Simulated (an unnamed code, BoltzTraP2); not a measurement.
# Band extrema and thermoelectric coefficients of NaN3, part 2 of 5

How do electrons and holes move in NaN3? Find the band edges, their curvature and the transport coefficients against doping.

unnamed code; DFT PBEsol, scalar-relativistic, plane waves, PAW.

So far, gap on the ground-state mesh (eV): step 2 (a first look on a coarse mesh) 0.610.

## 3. Rough relaxation

The start is far from rest, so a rough relaxation on the coarse mesh comes first.

The input, input.yaml:

```yaml
crystal:
  lattice:
    - [3.642304, -2.843737, 0.0]
    - [3.642304, 2.843737, 0.0]
    - [-2.172692, 0.0, 4.216117]
  atoms:
    - { symbol: Na, position: [0.0, 0.0, 0.0] }
    - { symbol: "N", position: [0.0, 0.0, 0.5], spin: 1.77 }
    - { symbol: "N", position: [0.456531, 0.456531, 0.367486] }
    - { symbol: "N", position: [0.543469, 0.543469, 0.632514] }
kpoints:
  mp_grid: { grid: [6, 6, 6] }
hamiltonian:
  xc: pbesol
scf:
  occupations: { method: gaussian, width: 0.1 }
output:
  forces: true
  stress: true
  eigenvalues: true
  populations: true
magnetization:
  spin_polarized: true
relax:
  adjacent_minimum: "off"
  f_tol: 0.05
  max_steps: 80
  cell: { stress_tol: 0.5 }
```

Command:

```
$ dft run input.yaml --threads 2 --pin off --max-ram 5120MiB --backend cpu --events-out ev --progress --plain --runs-dir out
```

Numbers of over 12 decimals in the logs are rounded to 6 here.

What it wrote:

```text
[...]
Crystal: 4 atoms, lattice volume = 87.339 Å³
Basis set: ecut = 420 eV, 1705 PW (Γ), exchange–correlation on 64×64×64 points (8 copies of the dense FFT grid, shifted against one another)
Bands: 17, of which v1, the nominal top of the filled ones, is band 12 counted from 1 (11 counted from 0)
Symmetry: 4 space group operations
[...]
k-points: 68 of 216
[...]
Starting moments: Σ|m| = 1.77 μB on 1 of 4 sites
[...]
SCF iter   1: F=—  HF=-2609.515075 eV  |F-HF|=—  |Δ(HF+E_count)|=         —  Δρ=5.16e-2 (↑3.96e-2 ↓5.16e-2)  dr2=4.73e0  dr2_m=3.30e-1  M=2.000 μB ∫|m|=2.052 μB  β_m=1.00  ethr=3.10e-3  ⟨swp⟩=5.6  Hψ=11324  notcnv=0
[...]
SCF iter  14: F=-2607.624839 eV  HF=-2607.624839 eV  |F-HF|=8.66e-10  |Δ(HF+E_count)|=   5.02e-9  Δρ=2.25e-6 (↑1.26e-6 ↓2.25e-6)  dr2=1.63e-9  dr2_m=2.06e-9  M=2.000 μB ∫|m|=2.061 μB  ethr=1.01e-10  ⟨swp⟩=3.2  Hψ=6423  notcnv=0
SCF 1 converged in 14 iterations: F = -2607.624839 eV  dr2 = 1.63e-9
[...]
relax step   1: F+E_penalty+E_count = -2607.62483866 eV  Δ(F+E_penalty+E_count) = +0.000e0 eV  max|allowed force component| = 1.772e0 eV/Å  Δτ_max = 0.0000 Å  P = -1.447 GPa  Ω = 87.339 Å³  (14 SCF iters, dr2 threshold 1.00e-7 eV, accepted)
Crystal: 4 atoms, lattice volume = 86.661 Å³
Basis set: ecut = 420 eV, 1683 PW (Γ), exchange–correlation on 64×64×64 points (8 copies of the dense FFT grid, shifted against one another)
[...]
Starting moments: Σ|m| = 1.77 μB on 1 of 4 sites; this step starts from the density that it was given
[...]
iter 1 solved again at ethr=5.23e-5 eV; its pass at ethr=3.10e-3 eV (dr2=1.26e-2 eV) is discarded
[...]
SCF iter   8: F=-2607.647123 eV  HF=-2607.647123 eV  |F-HF|=1.31e-9  |Δ(HF+E_count)|=   3.50e-7  Δρ=6.75e-6 (↑3.89e-6 ↓6.75e-6)  dr2=2.00e-8  dr2_m=1.53e-8  M=2.000 μB ∫|m|=2.056 μB  ethr=1.06e-9  ⟨swp⟩=2.0  Hψ=8067  notcnv=0
SCF 2 converged in 8 iterations: F = -2607.647123 eV  dr2 = 2.00e-8
relax step   2: F+E_penalty+E_count = -2607.64712348 eV  Δ(F+E_penalty+E_count) = -2.228e-2 eV  max|allowed force component| = 1.862e-1 eV/Å  Δτ_max = 0.0250 Å  P = -0.212 GPa  Ω = 86.661 Å³  energy of the carried Pulay correction = +1.404e-3 eV  (8 SCF iters, dr2 threshold 4.00e-7 eV, accepted)
Crystal: 4 atoms, lattice volume = 86.109 Å³
Basis set: ecut = 420 eV, 1691 PW (Γ), exchange–correlation on 64×64×64 points (8 copies of the dense FFT grid, shifted against one another)
[...]
SCF iter   8: F=-2607.654648 eV  HF=-2607.654648 eV  |F-HF|=4.02e-9  |Δ(HF+E_count)|=   2.68e-7  Δρ=3.54e-6 (↑2.19e-6 ↓3.54e-6)  dr2=3.50e-9  dr2_m=5.20e-9  M=2.000 μB ∫|m|=2.055 μB  ethr=5.41e-10  ⟨swp⟩=2.0  Hψ=7712  notcnv=0
SCF 3 converged in 8 iterations: F = -2607.654648 eV  dr2 = 3.50e-9
relax step   3: F+E_penalty+E_count = -2607.65464807 eV  Δ(F+E_penalty+E_count) = -7.525e-3 eV  max|allowed force component| = 5.194e-1 eV/Å  Δτ_max = 0.0074 Å  P = +0.328 GPa  Ω = 86.109 Å³  energy of the carried Pulay correction = +2.555e-3 eV  (8 SCF iters, dr2 threshold 4.00e-7 eV, accepted)
[... from here on, the SCF cycles and remarks between the steps are left out ...]
relax step   4: F+E_penalty+E_count = -2607.67226509 eV  Δ(F+E_penalty+E_count) = -1.762e-2 eV  max|allowed force component| = 2.004e-1 eV/Å  Δτ_max = 0.0572 Å  P = +0.111 GPa  Ω = 85.305 Å³  energy of the carried Pulay correction = +4.247e-3 eV  (8 SCF iters, dr2 threshold 4.00e-7 eV, accepted)
relax step   5: F+E_penalty+E_count = -2607.63581535 eV  Δ(F+E_penalty+E_count) = +3.645e-2 eV  max|allowed force component| = 3.014e0 eV/Å  Δτ_max = 0.1042 Å  P = -2.487 GPa  Ω = 83.972 Å³  energy of the carried Pulay correction = +7.085e-3 eV  (9 SCF iters, dr2 threshold 4.00e-7 eV, rejected (line search))
relax step   6: F+E_penalty+E_count = -2607.67989033 eV  Δ(F+E_penalty+E_count) = -7.625e-3 eV  max|allowed force component| = 2.182e-1 eV/Å  Δτ_max = 0.0188 Å  P = +0.137 GPa  Ω = 84.437 Å³  energy of the carried Pulay correction = +6.091e-3 eV  (9 SCF iters, accepted)
relax step   7: F+E_penalty+E_count = -2607.68604981 eV  Δ(F+E_penalty+E_count) = -6.159e-3 eV  max|allowed force component| = 9.235e-2 eV/Å  Δτ_max = 0.0261 Å  P = -0.091 GPa  Ω = 83.390 Å³  energy of the carried Pulay correction = +8.337e-3 eV  (7 SCF iters, dr2 threshold 4.00e-7 eV, accepted)
relax step   8: F+E_penalty+E_count = -2607.68875504 eV  Δ(F+E_penalty+E_count) = -2.705e-3 eV  max|allowed force component| = 2.111e-1 eV/Å  Δτ_max = 0.0107 Å  P = -0.228 GPa  Ω = 82.879 Å³  energy of the carried Pulay correction = +9.445e-3 eV  (7 SCF iters, dr2 threshold 4.00e-7 eV, accepted)
relax step   9: F+E_penalty+E_count = -2607.69231825 eV  Δ(F+E_penalty+E_count) = -3.563e-3 eV  max|allowed force component| = 1.031e-1 eV/Å  Δτ_max = 0.0046 Å  P = -0.102 GPa  Ω = 82.206 Å³  energy of the carried Pulay correction = +1.091e-2 eV  (6 SCF iters, dr2 threshold 4.00e-7 eV, accepted)
relax step  10: F+E_penalty+E_count = -2607.69545035 eV  Δ(F+E_penalty+E_count) = -3.132e-3 eV  max|allowed force component| = 1.767e-2 eV/Å  Δτ_max = 0.0179 Å  P = -0.040 GPa  Ω = 81.462 Å³  energy of the carried Pulay correction = +1.255e-2 eV  (6 SCF iters, dr2 threshold 4.00e-7 eV, accepted)
Basis set: ecut = 420 eV, 1599 PW (Γ), exchange–correlation on 60×60×64 points (8 copies of the dense FFT grid, shifted against one another)
[...]
SCF iter   7: F=-2607.697469 eV  HF=-2607.697469 eV  |F-HF|=1.42e-9  |Δ(HF+E_count)|=   2.83e-8  Δρ=1.48e-6 (↑6.99e-7 ↓1.48e-6)  dr2=1.70e-9  dr2_m=4.07e-10  M=2.000 μB ∫|m|=2.057 μB  ethr=1.67e-11  ⟨swp⟩=3.0  Hψ=9232  notcnv=0
SCF 11 converged in 7 iterations: F = -2607.697469 eV  dr2 = 1.70e-9
relax step  11: F+E_penalty+E_count = -2607.69746913 eV  Δ(F+E_penalty+E_count) = -2.019e-3 eV  max|allowed force component| = 1.011e-2 eV/Å  Δτ_max = 0.0000 Å  P = -0.023 GPa  Ω = 81.462 Å³  stress off target by 2.93e-1 GPa  SCF on the basis re-selected at this cell (its energy is not comparable with the rows above)  (7 SCF iters)
basis re-selected at this cell: Δ(F+E_penalty+E_count) = -2.019e-3 eV, ΔP = +0.017 GPa vs the last step (what re-selecting the basis moved, of the pressure what is left beyond the Pulay correction that the steps carried, after the strain that the cell walked since its last selection, with what the two solves' SCF thresholds leave and, on support functions, any second-order correction that the steps lacked; it is no measure of the basis error at this ecutwfc). The dense FFT grid was sized anew with the basis: this SCF ran on 30×30×32 points, the steps before it on 32×32×32, so part of this shift can come from that change (see relax.cell in the input reference). [rest of the remark cut]
SCF converged after 7 iterations
Magnetization: 2.0000 μB (13.0000 up, 11.0000 down)
Absolute magnetization: 2.0571 μB (∫|ρ↑−ρ↓|, with the PAW one-centre terms)
[...]
Per-site moments (μB) at R_I (Å): [(-0.00482987, 0.973476), (1.603890, 0.973476), (0.00374374, 0.455780), (0.00374374, 0.455780)]
Free energy (F): -2607.697469 eV
[...]
Internal energy: -2607.697468 eV  (E = F + TS)
E sigma→0 (E₀):  -2607.697469 eV
Entropy (-TS):   -0.000001 eV (-0.000 meV/atom)
Fermi energy:    1.759330 eV
[...]
--- Forces (eV/Å), atoms counted from 1 ---
  atom   1  Na     0.00000000     0.00000000     0.00000000
  atom   2  N      0.00000000     0.00000000     0.00000000
  atom   3  N     -0.00189522     0.00000000     0.01010680
  atom   4  N      0.00189522     0.00000000    -0.01010680
  max |Σ_I F_I| component: 2.17e-19 eV/Å
--- Stress (GPa, compression-positive) ---
       -0.292593       0.000000      -0.017009
        0.000000       0.175682       0.000000
       -0.016977       0.000000       0.047912
  P = ⅓ Tr σ = -0.0230 GPa (-0.230 kbar)
--- Band table (eV; the first three rows and the last of 136) ---
  k-point 0 ↑: bands = [... 8 lower, -6.1341, -5.2835, -0.4520, -0.3203, 0.2686, 3.0830, 3.1177, 4.9497, ... 1 higher]
  k-point 1 ↑: bands = [... 8 lower, -6.1519, -5.2135, -0.4589, -0.3229, 0.1496, 3.1682, 3.1772, 5.1080, ... 1 higher]
  k-point 2 ↑: bands = [... 8 lower, -6.1819, -5.0771, -0.4769, -0.3281, -0.0857, 3.2986, 3.3421, 5.5435, ... 1 higher]
  k-point 67 ↓: bands = [... 8 lower, -6.2807, -5.0382, 1.1081, 2.4859, 2.6815, 2.7168, 3.3360, 7.9353, ... 1 higher]
--- Relaxed structure (10 steps of the walk, 9 accepted, 1 SCFs on fresh bases) ---
  F+E_penalty+E_count = -2607.69746913 eV   max|allowed force component| = 1.011e-2 eV/Å   (the final SCF, on the basis selected at the relaxed cell)
  cell:  # Å, volume = 81.4618 Å³
    - [3.181826, -2.933163, 0.039536]
    - [3.181826, 2.933163, 0.039536]
    - [-1.852245, 0, 4.341253]
  atoms:
    - { symbol: Na, position: [0, 0, 0] }
    - { symbol: N, position: [0.0, 0.0, 0.500000] }
    - { symbol: N, position: [0.438802, 0.438802, 0.379795] }
    - { symbol: N, position: [0.561198, 0.561198, 0.620205] }
--- Löwdin populations: 4 sites ---
  site symbol       q [e]    m [muB]
     0     Na      8.3231    -0.0333
     1      N      5.6417     2.0547
     2      N      4.9207    -0.0089
     3      N      4.9207    -0.0089
  spilling = 0.008075 (of n_electrons = 24.000000)
```

It took 31 s on 2 threads of Intel Xeon 6975P-C (Granite Rapids), shared host; peak memory 0.52 GiB.

The steps of the relaxation:

```
step  energy less that of the first step (eV)  largest force component (eV/Å)  pressure (GPa)  volume (Å³)
   1                                   0.0000                          1.7720           -1.45        87.34
   2                                  -0.0223                          0.1862           -0.21        86.66
   3                                  -0.0298                          0.5194            0.33        86.11
   4                                  -0.0474                          0.2004            0.11        85.31
   5                                  -0.0110                          3.0139           -2.49        83.97
   6                                  -0.0551                          0.2182            0.14        84.44
   7                                  -0.0612                          0.0924           -0.09        83.39
   8                                  -0.0639                          0.2111           -0.23        82.88
   9                                  -0.0675                          0.1031           -0.10        82.21
  10                                  -0.0706                          0.0177           -0.04        81.46
 11*                                  -0.0726                          0.0101           -0.02        81.46
```

Relaxation steps marked * repeat the geometry before them on a plane-wave basis chosen anew for their cell, so energy and pressure can jump there. Relaxation step 5 was tried and not accepted.

The run keeps the 4 symmetry operations that it works with, so distortions that break them were not tested.

```csv
cell as run,before,after,change
a (Å),4.621,4.328,-6.3 %
b (Å),4.621,4.328,-6.3 %
c (Å),4.743,4.720,-0.5 %
α (°),111.17,106.27,-4.4 %
β (°),111.17,106.27,-4.4 %
γ (°),75.96,85.34,+12.3 %
volume (Å³/atom),21.83,20.37,-6.7 %
```

The atoms that moved most (Å, as changes of fractional coordinates times the final cell):

| atom | dx | dy | dz | length |
| --- | --- | --- | --- | --- |
| N4 | 0.136 | 0.000 | -0.052 | 0.145 |
| N3 | -0.136 | 0.000 | 0.052 | 0.145 |

The relaxed structure:

```
Na N
1.0
     3.18183   -2.93316    0.03954
     3.18183    2.93316    0.03954
    -1.85224    0.00000    4.34125
Na N
1 3
Direct
  0.00000 0.00000 0.00000
  0.00000 0.00000 0.50000
  0.43880 0.43880 0.37979
  0.56120 0.56120 0.62021
```

This step gave:

| Quantity | Value |
| --- | --- |
| free energy | -2607.6975 eV |
| absolute magnetization | 2.057 μB |
| site moments | -0.004830, 1.604, 0.003744, 0.003744 μB |
| pressure | -0.02300 GPa |
| energy per atom | -651.9244 eV |
| volume per atom | 20.37 Å³ |
| gap by spin | 2.411, 0.5316 eV |
| gap on the ground-state mesh | 0.5316 eV |
| direct gap on the ground-state mesh | 0.8457 eV |

The relaxation ends with a largest force component of 0.010 eV/Å and a pressure of -0.02 GPa.

## 4. Relaxing the structure

Gaps and masses hang on the geometry, which is therefore relaxed at this level first.

The input, input.yaml:

```yaml
crystal:
  lattice:
    - [3.1818256243, -2.933162974, 0.0395362367]
    - [3.1818256243, 2.933162974, 0.0395362367]
    - [-1.8522445352, 0.0, 4.341253418]
  atoms:
    - { symbol: Na, position: [0.0, 0.0, 0.0] }
    - { symbol: "N", position: [0.0, 0.0, 0.5], spin: 1.76 }
    - { symbol: "N", position: [0.4388015901, 0.4388015901, 0.3797947506] }
    - { symbol: "N", position: [0.5611984099, 0.5611984099, 0.6202052494] }
kpoints:
  mp_grid: { grid: [8, 8, 8] }
hamiltonian:
  xc: pbesol
scf:
  occupations: { method: gaussian, width: 0.02 }
output:
  forces: true
  stress: true
  eigenvalues: true
  populations: true
magnetization:
  spin_polarized: true
relax:
  adjacent_minimum: "off"
  f_tol: 0.005
  max_steps: 80
  cell: { stress_tol: 0.05 }
```

What it wrote:

```text
[...]
Crystal: 4 atoms, lattice volume = 81.462 Å³
Basis set: ecut = 420 eV, 1599 PW (Γ), exchange–correlation on 60×60×64 points (8 copies of the dense FFT grid, shifted against one another)
Bands: 17, of which v1, the nominal top of the filled ones, is band 12 counted from 1 (11 counted from 0)
Symmetry: 4 space group operations
[...]
- { symbol: N, position: [0.439456, 0.439456, 0.380556] }
    - { symbol: N, position: [0.560544, 0.560544, 0.619444] }
--- Löwdin populations: 4 sites ---
  site symbol       q [e]    m [muB]
     0     Na      8.3227    -0.0334
     1      N      5.6385     2.0557
     2      N      4.9226    -0.0092
     3      N      4.9226    -0.0092
  spilling = 0.008063 (of n_electrons = 24.000000)
[key lines of the parts left out:]
SCF converged after 7 iterations
Magnetization: 2.0000 μB (13.0000 up, 11.0000 down)
Free energy (F): -2607.700904 eV
Fermi energy:    1.801618 eV
P = ⅓ Tr σ = 0.0006 GPa (0.006 kbar)
```

It took 44 s on 2 threads; peak memory 0.65 GiB.

Relaxation path:

| step | energy less that of the first step (eV) | largest force component (eV/Å) | pressure (GPa) | volume (Å³) |
| --- | --- | --- | --- | --- |
| 1 | 0.0000 | 0.0100 | -0.02 | 81.46 |
| 2 | -0.0013 | 0.0058 | -0.02 | 81.43 |
| 3 | -0.0030 | 0.0188 | -0.03 | 81.17 |
| 4 | -0.0031 | 0.1763 | 0.13 | 81.09 |
| 5 | -0.0032 | 0.0018 | -0.01 | 81.13 |
| 6* | -0.0031 | 0.0031 | -0.01 | 81.13 |
| 7 | -0.0037 | 0.0001 | 0.01 | 80.97 |
| 8* | -0.0035 | 0.0002 | 0.00 | 80.97 |

Relaxation steps marked * repeat the geometry before them on a plane-wave basis chosen anew for their cell, so energy and pressure can jump there. Relaxation step 4 was tried and not accepted.

Forces are held to the 4 operations that the run works with; a distortion that breaks them can't arise in this run.

| cell as run | before | after | change |
| --- | --- | --- | --- |
| a (Å) | 4.328 | 4.290 | -0.9 % |
| b (Å) | 4.328 | 4.290 | -0.9 % |
| c (Å) | 4.720 | 4.721 | +0.0 % |
| α (°) | 106.27 | 105.06 | -1.1 % |
| β (°) | 106.27 | 105.06 | -1.1 % |
| γ (°) | 85.34 | 88.05 | +3.2 % |
| volume (Å³/atom) | 20.37 | 20.24 | -0.6 % |

Final coordinates:

```xyz
4
Lattice="3.0840 -2.9815 0.0516 3.0840 2.9815 0.0516 -1.7793 0.0000 4.3730" Properties=species:S:1:pos:R:3 pbc="T T T"
Na    0.0000    0.0000    0.0000
N    -0.8896    0.0000    2.1865
N     2.0335    0.0000    1.7095
N     2.3553    0.0000    2.7666
```

Numbers from this step:

* free energy: -2607.7009 eV
* magnetization: 2 μB
* absolute magnetization: 2.059 μB
* site moments: -0.004931, 1.607, 0.003871, 0.003871 μB
* pressure: 5.57e-4 GPa
* energy per atom: -651.9252 eV
* volume per atom: 20.24 Å³
* gap by spin: 2.395, 0.5370 eV
* VBM k: -0.5, -0.5, 0
* gap on the ground-state mesh: 0.5370 eV
* direct gap on the ground-state mesh: 0.8714 eV

The relaxation ends with a largest force component of 2.1e-4 eV/Å and a pressure of 0.00 GPa.

## 5. Tight relaxation

The runs that follow take small differences, which need a base closer to rest than an ordinary relaxation gives.

input.yaml, the sections that differ from step 4:

```yaml
crystal:
  lattice:
    - [3.0840049072, -2.9814651931, 0.0515619174]
    - [3.0840049072, 2.9814651931, 0.0515619174]
    - [-1.7792868878, 0.0, 4.3730193178]
  atoms:
    - { symbol: Na, position: [0.0, 0.0, 0.0] }
    - { symbol: "N", position: [0.0, 0.0, 0.5], spin: 1.77 }
    - { symbol: "N", position: [0.4394560734, 0.4394560734, 0.3805557649] }
    - { symbol: "N", position: [0.5605439266, 0.5605439266, 0.6194442351] }
relax:
  adjacent_minimum: "off"
  f_tol: 0.001
  max_steps: 60
  cell: { stress_tol: 0.01 }
# kpoints, hamiltonian, scf, output, magnetization: as in step 4
```

What it wrote:

```text
[...]
Crystal: 4 atoms, lattice volume = 80.966 Å³
Basis set: ecut = 420 eV, 1583 PW (Γ), exchange–correlation on 60×60×64 points (8 copies of the dense FFT grid, shifted against one another)
Bands: 17, of which v1, the nominal top of the filled ones, is band 12 counted from 1 (11 counted from 0)
Symmetry: 4 space group operations
[...]
- { symbol: N, position: [0.439505, 0.439505, 0.380604] }
    - { symbol: N, position: [0.560495, 0.560495, 0.619396] }
--- Löwdin populations: 4 sites ---
  site symbol       q [e]    m [muB]
     0     Na      8.3227    -0.0334
     1      N      5.6383     2.0557
     2      N      4.9227    -0.0092
     3      N      4.9227    -0.0092
  spilling = 0.008064 (of n_electrons = 24.000000)
[key lines of the parts left out:]
SCF converged after 8 iterations
Magnetization: 2.0000 μB (13.0000 up, 11.0000 down)
Free energy (F): -2607.700923 eV
Fermi energy:    1.801318 eV
P = ⅓ Tr σ = 0.0003 GPa (0.003 kbar)
```

Elapsed: 23 s, on 2 threads; peak memory 0.65 GiB; 45 s of CPU time.

Step by step:

```
step  energy less that of the first step (eV)  largest force component (eV/Å)  pressure (GPa)  volume (Å³)
   1                                   0.0000                          0.0003            0.00        80.97
   2                                   0.0000                          0.0004            0.00        80.97
   3                                   0.0000                          0.0006            0.00        80.97
  4*                                   0.0000                          0.0008            0.00        80.97
```

Relaxation steps marked * repeat the geometry before them on a plane-wave basis chosen anew for their cell, so energy and pressure can jump there.

Forces are held to the 4 operations that the run works with; a distortion that breaks them can't arise in this run.

| cell as run | before | after | change |
| --- | --- | --- | --- |
| a (Å) | 4.290 | 4.289 | -0.0 % |
| b (Å) | 4.290 | 4.289 | -0.0 % |
| c (Å) | 4.721 | 4.721 | +0.0 % |
| α (°) | 105.06 | 104.99 | -0.1 % |
| β (°) | 105.06 | 104.99 | -0.1 % |
| γ (°) | 88.05 | 88.22 | +0.2 % |
| volume (Å³/atom) | 20.24 | 20.24 | +0.0 % |

Numbers from this step:

```yaml
site_moments: -0.004940, 1.607, 0.003876, 0.003876 μB
pressure: 2.50e-4 GPa
gap_by_spin: 2.393, 0.5371 eV
gap_on_the_ground_state_mesh: 0.5371 eV
direct_gap_on_the_ground_state_mesh: 0.8727 eV
```

The value for the gap on the ground-state mesh stays at 0.537 eV, as in step 4 (changed since: other starting moments and other force threshold).

(Part 2 of 5 ends here.)

[Launcher and loader lines and one remark on files are left out of these logs.]

[Logs are printed without paths, hosts, clocks, repeated set-up lines and the standing remarks that a program may print on its own settings, such as how far it seeks lower states.]

[Hosts, paths, dates, database ids (printed as entryN), source tags and the programs' standing remarks are cut or masked in the printed files.]
